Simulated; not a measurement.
In doubt: masses and optical values from hybrid runs of this build are listed as unsure (in some of the runs), which bears on the screening that GW takes from such a start.

The crystal is Cs2SnBr6 (Fm-3m).

```
Cs Sn Br
1.0
     0.00000    5.41325    5.41325
     5.41325    0.00000    5.41325
     5.41325    5.41325    0.00000
Cs Sn Br
2 1 6
Direct
  0.75000 0.75000 0.75000
  0.25000 0.25000 0.25000
  0.00000 0.00000 0.00000
  0.24148 0.24148 0.75852
  0.75852 0.75852 0.24148
  0.75852 0.24148 0.24148
  0.24148 0.75852 0.24148
  0.24148 0.75852 0.75852
  0.75852 0.24148 0.75852
```

Geometry: measured lattice cell, ions relaxed with LDA; the structure entry is the Materials Project's. The runs that relaxed it are not among those shown. Spin-orbit coupling is left out unless a run names it. PAW set soft_2, made with PBE.

Gaps computed with an electronic-structure code without a self-energy: HSE06 2.49 eV and PBE0 3.21 eV.

**Question.** What gap should G0W0 on HSE06 give (2×2×2 mesh, 440 empty bands, screening to 72 eV, default PAW files)?

About 3.83 eV: on its mesh the run moves the gap from 2.49 eV by +1.34 eV. Among the scalar-relativistic levels given, PBE0 is nearest (−0.62 eV). Bands and cutoff are finite, so the gap is not at the basis limit. The miss can reach some tenths of an eV and take either sign; the mesh is an error of its own. The 2×2×2 mesh is coarse for this cell (its supercell is 15 Å along the shortest edge). The RPA ε∞ on it, from the HSE06 start, is 3.03; such meshes misread the long-range screening, most where the gap is narrow. The many-body steps are scalar-relativistic: spin-orbit coupling is not in them.

What the underlying runs cost (Cs2SnBr6, 9 atoms, k-mesh 2×2×2, cutoff 420 eV), all on 1 × NVIDIA GB200 (shared by up to 2 runs) with 24 threads of Arm Neoverse V2, shared host:

| run | level | empty bands | screening cutoff | frequencies | wall time |
| --- | --- | --- | --- | --- | --- |
| SCF and bands | HSE06 | – | – | – | 5.3 s |
| G0W0 | HSE06 | 440 | 72 eV | contour deformation | 14 s |
| SCF and bands | PBE0 | – | – | – | 5.7 s |

[Paths, hosts, dates, memory and timing lines, banners, echoed tables and standing remarks are left out of the program output.]

[Logs are printed without paths, hosts, clocks, repeated set-up lines and the standing remarks that a program may print on its own settings, such as how far it seeks lower states.]

[Runs of the session that timed out or met a known fault of the program may be left out.]

[Cells called generated may have been cut or substituted from an entry of the Crystallography Open Database or the Materials Project.]

[Hosts, paths, dates, database ids (printed as entryN), source tags and the programs' standing remarks are cut or masked in the printed files.]
